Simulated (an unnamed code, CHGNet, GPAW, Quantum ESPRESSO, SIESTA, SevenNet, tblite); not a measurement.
## tblite runs on void in P4S5 (90 atoms)

Aim: run void in P4S5 (90 atoms) in tblite and see how near its forces come to a plane-wave reference.

Program: tblite 0.8.0. Level of theory: the method is named at each step. Results are calculated unless marked as measured.

## (1) The structure

The cell holds 90 atoms: 40 P and 50 S. Cell: a = 19.167 Å, b = 10.966 Å, c = 13.226 Å, α = 90.0°, β = 115.6°, γ = 90.0°. It derives from P4S5 (P2_1/m (measured, COD)), repeated 3×1×2. P2_1/m (COD entry) P4S5 (cell 6.389, 10.97, 6.613, 90, 115.7, 90), 3 x 1 x 2 conventional cells, the 8 P, 10 S nearest the centre removed; not relaxed, displaced by a Gaussian of 0.02 Å. Then every atom was moved at random, 0.02 Å r.m.s. a Cartesian component. Nearest the centre at fractional (0.533, 0.525, 0.521): P50 at 4.50 Å, P51 at 4.58 Å, S53 at 4.81 Å, S43 at 4.87 Å, S54 at 4.93 Å, S10 at 4.98 Å, P81 at 5.01 Å, S57 at 5.08 Å.

The yardstick, on the same geometry:

| Item | Value |
| --- | --- |
| method | Kohn-Sham DFT, PBE, PAW, plane waves (unnamed code); cutoff 420 eV, Γ point, fermi-dirac smearing of 0.05 eV; PAW set soft_2 |
| r.m.s. force component | 0.6127 eV/Å |
| longest force | 2.968 eV/Å |
| pressure | 1.102 GPa |
| SCF cycles | 19 |
| time | 34 s on 4 threads of Intel Xeon 6975P-C (Granite Rapids), shared host |
| CPU time | 2.1 min |

## (2) GFN2-xTB

Method: GFN2-xTB tight binding, diagonalisation.

Input file run.py:

```python
import numpy as np
from ase.io import read
from tblite.ase import TBLite

atoms = read("structure.xyz")
atoms.calc = TBLite(method="GFN2-xTB", electronic_temperature=580, accuracy=1.0, max_iterations=250, mixer_damping=0.1, verbosity=1)
energy = atoms.get_potential_energy()
forces = atoms.get_forces()
print(f"energy {energy:.6f} eV")
print("forces (eV/A)")
for i, (a, f) in enumerate(zip(atoms, forces)):
    print(f"{i:4d} {a.symbol:2s} {f[0]:10.5f} {f[1]:10.5f} {f[2]:10.5f}")
stress = -atoms.get_stress(voigt=False) * 160.21766
print("stress (GPa, compression positive)")
for row in stress:
    print(" ".join(f"{x:10.4f}" for x in row))
print("charges (e)")
print(np.array2string(atoms.get_charges(), precision=4, suppress_small=True, max_line_width=110, threshold=100000))
```

Input file structure.xyz:

```xyz
90
Lattice="19.16700 0.00000 0.00000 0.00000 10.96600 0.00000 -5.72517 0.00000 11.92265" Properties=species:S:1:pos:R:3 pbc="T T T"
P 0.24854 1.61134 5.09729
P 3.31928 7.11233 0.83435
P 3.25048 9.38426 0.86308
P 0.24017 3.89260 5.12710
P 3.30686 2.71979 4.63898
P 0.10214 8.26277 1.35596
P 0.86187 2.72549 2.01147
P 2.66467 8.20882 3.96702
S -0.05529 1.16591 3.09440
S 3.59022 6.63147 2.92928
S 3.58926 9.86874 2.88099
S 0.01689 4.30021 3.04707
S 2.26202 1.15439 5.44937
S 1.29412 6.62281 0.49741
S 1.23612 9.79472 0.48609
S 2.29891 4.31479 5.45318
S 2.86129 2.77758 2.56766
S 0.55818 8.17000 3.40189
P -2.64914 1.61650 11.09379
P 0.43510 7.08524 6.79436
P 0.41512 9.33415 6.82119
P -2.64402 3.85828 11.11584
P 0.41209 2.69303 10.51447
P -2.69596 8.22395 7.28319
P -1.99790 2.79754 7.99807
P -0.17077 8.24972 9.90415
S -2.94824 1.16218 9.05990
S 0.71340 6.59386 8.81048
S 0.68105 9.80733 8.84911
S -2.89732 4.34506 9.07361
S -0.56517 1.15187 11.43597
S -1.65481 6.63268 6.43859
S -1.61054 9.80821 6.45576
S -0.59737 4.31797 11.45993
S 0.09263 2.74435 8.49703
S -2.22069 8.21156 9.47708
P 9.73737 7.10915 0.80597
P 9.68779 9.34610 0.90922
P 6.53952 8.21671 1.37683
P 7.23537 2.78175 2.04283
S 6.36441 1.14682 3.02835
S 9.98706 9.72333 2.89565
S 8.65659 1.15593 5.48275
S 7.70710 6.63191 0.46331
S 7.63353 9.80064 0.47881
S 9.28732 2.76815 2.52236
P 3.79780 1.58261 11.09951
P 3.75331 3.92221 11.13468
P 6.86601 2.74413 10.56514
P 4.38400 2.75916 7.98996
P 6.20876 8.19698 9.94969
S 3.49301 1.15198 8.99206
S 7.10183 9.78090 8.83588
S 3.46476 4.36326 9.08124
S 5.77490 1.15582 11.41200
S 5.81679 4.37072 11.43215
[... 30 atom lines left out ...]
S 11.15329 9.81128 6.42035
S 12.20414 4.30185 11.48974
S 12.83405 2.75433 8.42288
S 10.54139 8.27571 9.43451
```

Run with:

```sh
OMP_NUM_THREADS=1 python run.py > output.txt
```

Output:

```text
------------------------------------------------------------
  cycle        total energy    energy error   density error
------------------------------------------------------------
      1     -262.4280730471  -2.6318614E+02   3.5587649E-01
      2     -264.1076968941  -1.6796238E+00   2.8757968E-01
      3     -264.0623537982   4.5343096E-02   2.4221931E-01
      4     -262.5019119964   1.5604418E+00   2.4755049E-01
      5     -264.7019493058  -2.2000373E+00   1.6933644E-01
      6     -264.6101153084   9.1833997E-02   1.4916753E-01
      7     -264.0037305357   6.0638477E-01   1.4345136E-01
      8     -264.7066112785  -7.0288074E-01   9.3531999E-02
      9     -264.9710029103  -2.6439163E-01   6.5516548E-02
     10     -264.6281968370   3.4280607E-01   9.0409023E-02
     11     -265.0582876475  -4.3009081E-01   4.1038497E-02
     12     -265.0292129452   2.9074702E-02   4.1288118E-02
     13     -265.0907703242  -6.1557379E-02   2.1656931E-02
     14     -265.0717989286   1.8971396E-02   2.5635406E-02
     15     -265.0660275259   5.7714027E-03   3.0510670E-02
     16     -265.1006146874  -3.4587161E-02   1.2637836E-02
     17     -265.0993943273   1.2203601E-03   9.4630180E-03
     18     -265.1012491140  -1.8547867E-03   6.7755557E-03
     19     -265.0989001354   2.3489786E-03   8.0623375E-03
     20     -265.1000130896  -1.1129543E-03   6.3148218E-03
     21     -265.1025795871  -2.5664975E-03   3.2325647E-03
     22     -265.1029176473  -3.3806019E-04   1.9503917E-03
     23     -265.1028238760   9.3771297E-05   1.7711828E-03
     24     -265.1030015556  -1.7767960E-04   8.1090092E-04
[...]
28     -265.1030193762  -3.1751363E-06   2.5686368E-04
     29     -265.1030191370   2.3925077E-07   2.5207466E-04
     30     -265.1030192578  -1.2078789E-07   2.1046751E-04
     31     -265.1030211325  -1.8747517E-06   1.1163961E-04
     32     -265.1030216411  -5.0855311E-07   7.6194854E-05
     33     -265.1030217683  -1.2721955E-07   4.4265316E-05
     34     -265.1030217891  -2.0843459E-08   3.7440560E-05
     35     -265.1030218482  -5.9068498E-08   1.7688247E-05
------------------------------------------------------------
energy -7213.820664 eV
forces (eV/A)
   0 P    -0.95855   -0.07573    0.86875
   1 P     0.00824   -0.33218    0.04065
   2 P     0.86508    0.25001   -0.43116
   3 P    -0.30617    0.14369    0.04018
   4 P     1.83121    0.06323   -0.29699
   5 P    -0.28196   -0.76864   -0.47363
   6 P    -0.17604   -0.24358   -1.19524
   7 P     0.00821    0.39938    0.28514
   8 S    -0.16706   -0.61291   -0.31181
   9 S    -0.09858   -0.02756   -0.40143
  10 S    -0.47186   -0.39205    0.24044
  11 S    -0.53495    0.94623    0.46731
  12 S    -0.19277   -1.06654    0.47053
  13 S    -0.13383    0.15922    0.11422
  14 S    -0.25768    0.58807   -0.08410
  15 S    -0.64405    0.96229    0.53577
  16 S     0.77656   -0.16170   -0.55874
  17 S     0.23465    0.13393    0.32201
  18 P    -0.28680   -0.60946    0.38047
  19 P     0.02696   -0.55177   -0.38783
  20 P     0.52895    0.47895   -0.72471
  21 P    -0.20406    0.49955    0.53466
  22 P     2.11230    0.76036    1.22658
  23 P    -0.84801   -0.01047    0.60740
[...]
82 S     0.04404   -0.24901    0.05633
  83 S    -0.22574   -0.35784   -1.43093
  84 S     0.36560    0.68481    0.45337
  85 S    -0.50605   -1.25366    0.14688
  86 S     1.20059   -0.41515    0.53311
  87 S    -0.72720    0.31357   -0.25424
  88 S    -0.07794   -0.11641    0.36099
  89 S     1.64129   -0.12774    0.21889
stress (GPa, compression positive)
   -1.1208    -0.1936    -0.2307
   -0.1936    -0.3257     0.1884
   -0.2307     0.1884    -0.8533
charges (e)
[ 0.0791  0.0997  0.0775  0.1057  0.1263  0.1577  0.1285  0.1737 -0.0932 -0.094  -0.0896 -0.1028 -0.0711
 -0.1368 -0.0928 -0.0895 -0.1142 -0.1087  0.0891  0.1233  0.1196  0.0909  0.1065  0.1589  0.1515  0.1438
 -0.092  -0.0944 -0.0614 -0.0803 -0.0911 -0.1269 -0.1036 -0.1109 -0.0739 -0.1315  0.2108  0.0339  0.2032
  0.1928 -0.1151 -0.172  -0.086  -0.0447 -0.1107 -0.1618  0.0844  0.1026  0.1464  0.1814  0.1858 -0.086
 -0.1292 -0.1097 -0.0687 -0.1096 -0.2104  0.1137  0.0822  0.112   0.1055  0.1302  0.1474  0.148   0.1303
 -0.071  -0.111  -0.0916 -0.0696 -0.112  -0.0869 -0.104  -0.1216 -0.094  -0.1108  0.0747  0.2306  0.0913
  0.113   0.1074  0.1828  0.0917 -0.0612 -0.0362 -0.129  -0.1194 -0.1102 -0.0774 -0.0832 -0.1823]
```

Banners, paths, timers and routine set-up lines are dropped from the logs unmarked, and long logs keep their key lines alone; longer cuts are marked.

Against the reference:

| Property | Result |
| --- | --- |
| r.m.s. force component | 0.6893 eV/Å |
| r.m.s. difference of force components | 239.7 meV/Å |
| longest difference of force vectors | 998.2 meV/Å |
| force difference over r.m.s. force | 39.12 % |
| slope of forces against the reference's | 1.056 |
| correlation of force components | 0.9389 |
| pressure | -0.7666 GPa |
| pressure difference | -1.869 GPa |

Length of the force difference by element (eV/Å):

| element | atoms | mean | most |
| --- | --- | --- | --- |
| P | 40 | 0.49 | 1.00 |
| S | 50 | 0.27 | 0.66 |

Local excerpt of 10 atoms (numbers count through the whole input) about P49, which has 2 bonded neighbours where the commonest count for P is 3; x, y, z are measured from there.

| atom | x | y | z | distance (Å) | bonds | Mulliken charge (e) | Fx | Fy | Fz (eV/Å) |
| --- | --- | --- | --- | --- | --- | --- | --- | --- | --- |
| P49 | 0.00 | 0.00 | 0.00 | 0.00 | 2 | 0.15 | -0.24 | 0.33 | -0.15 |
| S55 | -1.09 | -1.59 | 0.85 | 2.10 | 2 | -0.07 | 0.89 | -0.13 | 0.05 |
| S56 | -1.05 | 1.63 | 0.87 | 2.12 | 2 | -0.11 | 0.17 | -0.38 | -0.28 |
| P47 | -3.07 | -1.16 | 0.53 | 3.32 | 3 | 0.08 | -1.42 | 0.32 | 0.06 |
| P48 | -3.11 | 1.18 | 0.57 | 3.38 | 3 | 0.10 | -0.27 | -0.36 | 0.18 |
| P76 | 3.27 | -1.14 | 0.48 | 3.49 | 3 | 0.07 | -0.25 | -0.32 | 0.78 |
| P64 | 1.04 | -0.01 | 3.39 | 3.55 | 3 | 0.15 | -0.07 | -0.51 | -1.27 |
| P79 | 3.34 | 1.12 | 0.50 | 3.55 | 2 | 0.11 | 0.20 | 0.23 | -0.86 |
| P50 | -2.48 | 0.02 | -2.58 | 3.58 | 2 | 0.18 | -0.04 | 0.18 | 0.67 |
| S83 | 2.95 | -1.58 | -1.54 | 3.69 | 2 | -0.06 | 0.04 | -0.25 | 0.06 |

Atoms are counted from 1 here, from 0 in the log.

Forces lie 39 % from the reference's.

## (3) GFN1-xTB

Method: GFN1-xTB tight binding, diagonalisation.

run.py: that of step 2 with these lines changed.

```diff
@@ -5,3 +5,3 @@
 atoms = read("structure.xyz")
-atoms.calc = TBLite(method="GFN2-xTB", electronic_temperature=580, accuracy=1.0, max_iterations=250, mixer_damping=0.1, verbosity=1)
+atoms.calc = TBLite(method="GFN1-xTB", electronic_temperature=580, accuracy=1.0, max_iterations=250, mixer_damping=0.1, verbosity=1)
 energy = atoms.get_potential_energy()
```

structure.xyz is that of step 2.

Output:

```text
------------------------------------------------------------
  cycle        total energy    energy error   density error
------------------------------------------------------------
      1     -287.2278428341  -2.8739044E+02   4.5662918E-01
      2     -286.4820125862   7.4583025E-01   3.5619772E-01
      3     -291.0511959869  -4.5691834E+00   2.7936743E-01
      4     -289.0637715751   1.9874244E+00   2.7652213E-01
      5     -292.0061289776  -2.9423574E+00   2.0027405E-01
      6     -291.2273534382   7.7877554E-01   1.7253900E-01
[...]
31     -292.5537229544   1.0010353E-07   8.6631648E-05
     32     -292.5537233259  -3.7157668E-07   2.3115630E-05
     33     -292.5537233315  -5.5912324E-09   1.9124091E-05
------------------------------------------------------------
energy -7960.792298 eV
forces (eV/A)
   0 P    -0.44455   -0.00295    0.39166
   1 P    -0.36793   -0.11293    0.50820
   2 P     0.49066    0.07596    0.02286
   3 P     0.21803    0.04686   -0.47098
   4 P     1.14575    0.06210   -0.58952
   5 P     0.35750   -0.80471   -0.30918
[...]
87 S    -0.84481    0.06672   -0.51492
  88 S    -0.58323   -0.02351    0.69006
  89 S     2.70337   -0.16826    0.86997
stress (GPa, compression positive)
   -4.1001    -0.2904    -0.3361
   -0.2904    -2.5695     0.3208
   -0.3361     0.3208    -3.9175
charges (e)
[ 0.1014  0.1113  0.1074  0.108   0.1681  0.1707  0.1576  0.1716 -0.1061 -0.1065 -0.0958 -0.11   -0.0946
 -0.1263 -0.1005 -0.1053 -0.1188 -0.1157  0.1082  0.1172  0.1156  0.1089  0.1539  0.1641  0.1619  0.1618
 -0.1089 -0.0996 -0.0802 -0.1009 -0.0965 -0.1106 -0.0994 -0.1183 -0.0992 -0.1322  0.116   0.1336  0.1498
  0.156  -0.1544 -0.168  -0.1179 -0.0589 -0.076  -0.1809  0.1217  0.1188  0.1153  0.1361  0.153  -0.072
 -0.1757 -0.0839 -0.0507 -0.089  -0.2072  0.1233  0.1068  0.1121  0.1069  0.1644  0.1693  0.1616  0.1585
 -0.0777 -0.1115 -0.1041 -0.0854 -0.1035 -0.1014 -0.1037 -0.1081 -0.1097 -0.1149  0.1162  0.1191  0.1382
  0.0598  0.159   0.141   0.1644 -0.0566 -0.0604 -0.1086 -0.0946 -0.1324 -0.0733 -0.0898 -0.1928]
```

Compared with the plane-wave run:

```yaml
r_m_s_force_component: 0.8367 eV/Å
r_m_s_difference_of_force_components: 401.8 meV/Å
longest_difference_of_force_vectors: 1667 meV/Å
force_difference_over_r_m_s_force: 65.58 %
slope_of_forces_against_the_reference_s: 1.217
correlation_of_force_components: 0.8915
pressure: -3.529 GPa
pressure_difference: -4.631 GPa
```

Against the first run (39 %), the force difference from the reference is 66 %.

## (4) Side by side

Differences are against the plane-wave reference, forces as r.m.s. over components; share is that over the reference's r.m.s. force, slope the least-squares factor from reference forces to these. Total energies of different programs have different zeros and aren't compared.

| run | Δ force, r.m.s. (meV/Å) | share (%) | slope | Δ pressure (GPa) | cores | CPU time | memory (GiB) |
| --- | --- | --- | --- | --- | --- | --- | --- |
| reference | - | - | - | - | 4 | 2.1 min | 2.8 |
| tblite GFN2-xTB | 240 | 39.1 | 1.056 | -1.87 | 1 | - | - |
| tblite GFN1-xTB | 402 | 65.6 | 1.217 | -4.63 | 1 | - | - |

CPU time is summed over cores on a shared host, where runs went side by side, so it is rough. Memory under MPI is the largest rank's times the ranks.

Mean charges by element (e), by run and scheme:

| run | scheme | P | S |
| --- | --- | --- | --- |
| reference | Löwdin | +0.32 | -0.10 |
| tblite GFN2-xTB | Mulliken | +0.13 | -0.10 |
| tblite GFN1-xTB | Mulliken | +0.13 | -0.11 |

The reference's Löwdin charges lack the electrons that the projection spills, 0.083 e an atom on average.

## (5) What came out

- nearest in forces: tblite GFN2-xTB, 39 %

**Reading.** Tight binding differs by 39 % (tblite GFN2-xTB) to 66 % (tblite GFN1-xTB); it is another model, with fitted parameters of its own, and the xTB methods hold dispersion. Of the electronic-structure runs, tblite GFN2-xTB comes nearest, at 39 %; its pressure misses by -1.9 GPa. Charges hang on model, scheme and program or settings: among these rows the mean for P runs from +0.13 to +0.32 e. Periodic xTB results under one method name differ between programs and library versions. The runs have no spin polarisation, so any moments at edges, vacancies or dangling bonds can't form. The electronic-structure runs sample only Γ, in a cell whose shortest periodic width is 11 Å, which is coarse for a cell with partly filled levels.

[Also dropped from logs without a mark: logging warnings of Python, and SIESTA's first energy breakdown and zero terms.]

[Logs are printed without paths, hosts, clocks, repeated set-up lines and the standing remarks that a program may print on its own settings, such as how far it seeks lower states.]

[Hosts, paths, dates, database ids (printed as entryN), source tags and the programs' standing remarks are cut or masked in the printed files.]

[This study's Quantum ESPRESSO runs used version 7.5.]
